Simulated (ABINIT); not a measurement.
# PbI2 (P-3m1): Bethe-Salpeter spectra with ABINIT, part 2 of 2

Wanted: excitons and ε₂ of PbI2 (P-3m1), with cost.

ABINIT 10.8.3; PBE and many-body steps on it, plane waves. Known limits of the many-body steps: not at the basis limit; no spin-orbit coupling; coarse k mesh; bindings not settled in the k mesh.

So far. Step 12 (Empty states on the mesh, 6×6×4 mesh, 51 bands): On this mesh the gap is 2.367 eV.

**13. Denser, shifted k mesh (6×6×4)**

This step: Bethe-Salpeter equation on PBE with a scissors shift, plane waves, norm-conserving pseudopotentials.

The input, run.abi:

```
acell 3*1.0 Angstrom
rprim 
  4.554999999978 0.000000000005 0.000000000000
  -2.277499999993 3.944745714217 0.000000000000
  0.000000000000 0.000000000000 6.977000000000
ntypat 2
znucl 82 53
natom 3
typat 1 2 2
xred 
  0.000000000000 0.000000000000 0.000000000000
  0.333333333333 0.666666666667 0.265000000000
  0.666666666667 0.333333333333 0.735000000000
pp_dirpath "pseudos"
pseudos "Pb.upf, I.upf"
ecut 34
ngkpt 6 6 4
nshiftk 1
shiftk 0.11 0.21 0.31
kptopt 3
chksymbreak 0
istwfk *1
occopt 1
irdwfk 1
optdriver 99
bs_calctype 1
mbpt_sciss 0.753 eV
bs_loband 31
nband 42
bs_exchange_term 1
bs_coulomb_term 21
bs_coupling 0
bs_algorithm 2
bs_freq_mesh 0 9 0.05 eV
zcut 0.15 eV
ecuteps 3
ecutwfn 17
inclvkb 2
mdf_epsinf 5.98
irdden 1
bs_haydock_niter 300
bs_haydock_tol -0.02 0
indata_prefix "in"
outdata_prefix "out"
tmpdata_prefix "tmp"
```

Launch:

```console
> OMP_NUM_THREADS=1 mpirun -n 8 abinit run.abi > log
```

Wall time 5 min (8 MPI ranks of Arm Neoverse V2, shared host); peak memory 6.7 GiB.

This step gave:

- direct gap of the transition levels: 3.120 eV
- transitions in the window: 5184
- Coulomb term of one mesh cell: 0.2606 eV

Mean over the three Cartesian directions of q; broadening 0.15 eV; transition window only. Limits: finite bands, cutoff and mesh; no spin-orbit coupling; exciton not shown settled in the k mesh. Table of ε₂ by photon energy; read off at these points:

| photon energy (eV) | BSE | no electron-hole interaction | Kohn-Sham, no shift |
| --- | --- | --- | --- |
| 0.000 | 0 | 0 | 0 |
| 0.250 | 0.0185 | 0.0139 | 0.0236 |
| 0.500 | 0.0378 | 0.0284 | 0.0484 |
| 0.750 | 0.0590 | 0.0438 | 0.0758 |
| 1.000 | 0.0832 | 0.0609 | 0.108 |
| 1.250 | 0.112 | 0.0804 | 0.147 |
| 1.500 | 0.148 | 0.103 | 0.197 |
| 1.750 | 0.196 | 0.132 | 0.268 |
| 2.000 | 0.262 | 0.168 | 0.375 |
| 2.250 | 0.360 | 0.216 | 0.581 |
| 2.500 | 0.523 | 0.284 | 0.956 |
| 2.750 | 0.852 | 0.389 | 1.84 |
| 3.000 | 1.56 | 0.591 | 3.52 |
| 3.250 | 3.77 | 0.963 | 6.86 |
| 3.500 | 8.43 | 1.84 | 11.7 |
| 3.750 | 15.8 | 3.51 | 14.3 |
| 3.850 | 16.9 | 4.38 | 14.8 |
| 4.000 | 14.9 | 6.81 | 15.5 |
| 4.100 | 13.2 | 8.80 | 15.9 |
| 4.250 | 11.3 | 11.7 | 15.6 |
| 4.500 | 9.93 | 14.3 | 13.7 |
| 4.750 | 7.72 | 15.5 | 9.58 |
| 4.850 | 6.87 | 15.9 | 8.59 |
| 5.000 | 5.78 | 15.6 | 7.47 |
| 5.250 | 4.64 | 13.8 | 5.47 |
| 5.500 | 3.73 | 9.63 | 3.88 |
| 5.750 | 2.94 | 7.49 | 2.79 |
| 6.000 | 2.40 | 5.50 | 2.25 |
| 6.250 | 2.33 | 3.90 | 1.94 |
| 6.500 | 2.52 | 2.80 | 1.78 |
| 6.750 | 2.91 | 2.26 | 1.64 |
| 7.000 | 3.33 | 1.95 | 1.89 |
| 7.250 | 3.28 | 1.78 | 2.56 |
| 7.500 | 3.38 | 1.64 | 3.72 |
| 7.750 | 4.34 | 1.89 | 4.62 |
| 8.000 | 5.09 | 2.55 | 3.80 |
| 8.100 | 5.28 | 2.99 | 3.52 |
| 8.250 | 4.98 | 3.70 | 3.14 |
| 8.500 | 4.39 | 4.63 | 2.77 |
| 8.750 | 3.71 | 3.81 | 2.41 |
| 9.000 | 3.30 | 3.15 | 1.74 |

**14. Window without empty bands**

Changes to run.abi since step 13:

```diff
@@ -16,6 +16,6 @@
 ecut 34
-ngkpt 6 6 4
+ngkpt 3 3 2
 nshiftk 1
-shiftk 0.11 0.21 0.31
-kptopt 3
+shiftk 0 0 0
+kptopt 1
 chksymbreak 0
@@ -28,16 +28,13 @@
 bs_loband 31
-nband 42
+nband 36
 bs_exchange_term 1
-bs_coulomb_term 21
+bs_coulomb_term 11
 bs_coupling 0
-bs_algorithm 2
-bs_freq_mesh 0 9 0.05 eV
+bs_algorithm 1
+bs_freq_mesh 0 6 0.05 eV
 zcut 0.15 eV
-ecuteps 3
+ecuteps 3.6
 ecutwfn 17
 inclvkb 2
-mdf_epsinf 5.98
-irdden 1
-bs_haydock_niter 300
-bs_haydock_tol -0.02 0
+irdscr 1
 indata_prefix "in"
```

Run time: 2 s. Hardware: 8 MPI ranks; peak memory 0.06 GiB.

The run stopped with an error after 2 s.

The program's words: BSp%nbnds cannot be smaller than homo while BSp%nbnds = 36 and Dtset%nelect =    72.00

The fault put into this input: window without empty bands.

**15. The runs together**

Times are wall times on 8 MPI ranks of Arm Neoverse V2, shared host, good to a factor of about two.

| run | mesh | transitions | broadening (eV) | direct gap (eV) | lowest state (eV) | binding (eV) | mesh cell's term (eV) | tallest peak (eV) | height | time |
| --- | --- | --- | --- | --- | --- | --- | --- | --- | --- | --- |
| excitons | 3×3×2 | 648 | 0.15 | 2.987 | 2.556 | 0.431 | 0.513 | 3.70 | 18.4 | 11 s |
| triplet (no exchange term) | 3×3×2 | 324 | 0.15 | 2.987 | 2.474 | 0.513 | 0.513 | - | - | 5.6 s |
| beyond Tamm-Dancoff | 3×3×2 | 324 | 0.15 | 2.987 | 2.550 | 0.437 | 0.513 | 3.70 | 17.7 | 8.2 s |
| model screening | 3×3×2 | 648 | 0.15 | 2.987 | - | - | 0.521 | 3.75 | 16.1 | 11 s |
| shifted k mesh (3×3×2) | 3×3×2 | 648 | 0.15 | 3.378 | - | - | 0.521 | 3.65 | 14.0 | 13 s |
| denser, shifted k mesh (6×6×4) | 6×6×4 | 5184 | 0.15 | 3.120 | - | - | 0.261 | 3.85 | 16.9 | 5 min |

**16. What came out**

- excitons: lowest state 2.556 eV (not settled in the k mesh)
- triplet (no exchange term): lowest state 2.474 eV (not settled in the k mesh)
- beyond Tamm-Dancoff: lowest state 2.550 eV (not settled in the k mesh)
- model screening: tallest peak 3.8 eV
- shifted k mesh (3×3×2): tallest peak 3.6 eV
- denser, shifted k mesh (6×6×4): tallest peak 3.9 eV

What this shows: On the 3×3×2 mesh the lowest exciton lies at 2.556 eV, 0.431 eV below the direct gap; one cell of the mesh carries a screened Coulomb term of 0.51 eV by a cubic estimate, rough for this lattice, so this binding is not shown settled. Triplet (no exchange term), against «excitons (3×3×2)»: the lowest state moves by −0.081 eV (keys changed: nband, bs_exchange_term and bs_freq_mesh). Triplets are dark. Beyond Tamm-Dancoff, against «excitons (3×3×2)»: the lowest state stays within 0.01 eV (keys changed: nband, bs_coupling and bs_freq_mesh). Model screening, against «excitons (3×3×2)»: the tallest peak goes from 3.70 eV to 3.75 eV (keys changed: bs_coulomb_term, bs_algorithm, irdscr, mdf_epsinf, irdden, bs_haydock_niter and bs_haydock_tol). Shifted k mesh (3×3×2), against «model screening (3×3×2)»: the tallest peak goes from 3.75 eV to 3.65 eV (keys changed: shiftk, kptopt and ecuteps). Denser, shifted k mesh (6×6×4), against «shifted k mesh (3×3×2)»: the tallest peak goes from 3.65 eV to 3.85 eV (keys changed: ngkpt). For «beyond Tamm-Dancoff» the program prints the energy to 0.01 eV alone, so further digits and smaller shifts mean nothing. A rigid shift treats all transitions alike. In the G0W0 table the openings from the upper filled bands to the empty bands at the same k run from +0.75 to +1.19 eV (median +1.10), where the shift is +0.75 eV, so peaks stand off by such differences. Lines within a few meV of each other can be one level split by numerical noise, or distinct levels. Screening is static and electronic alone, and only transitions inside the band window count. The 3×3×2 mesh is coarse for this cell, which bears on the long-range parts of exchange and screening. Where an edge is built on 6p states of lead, bismuth or thallium, scalar-relativistic gaps usually stand too wide, by a few tenths to over one eV. The many-body steps are scalar-relativistic: spin-orbit coupling is not in them.

[Paths, hosts, dates, memory and timing lines, banners, echoed tables and standing remarks are left out of the program output.]

[Logs are printed without paths, hosts, clocks, repeated set-up lines and the standing remarks that a program may print on its own settings, such as how far it seeks lower states.]

[Runs of the session that timed out or met a known fault of the program may be left out.]

[Hosts, paths, dates, database ids (printed as entryN), source tags and the programs' standing remarks are cut or masked in the printed files.]

[G0W0 gaps are taken among the corrected bands and points alone; a level outside them can change the order at an edge.]

[Where the unnamed code stands beside ABINIT at settings called matched, ABINIT's density can come from a denser mesh and the files from another edition; pairs whose starting gaps differed by over 0.03 eV were left out, so agreement reads better than it is.]
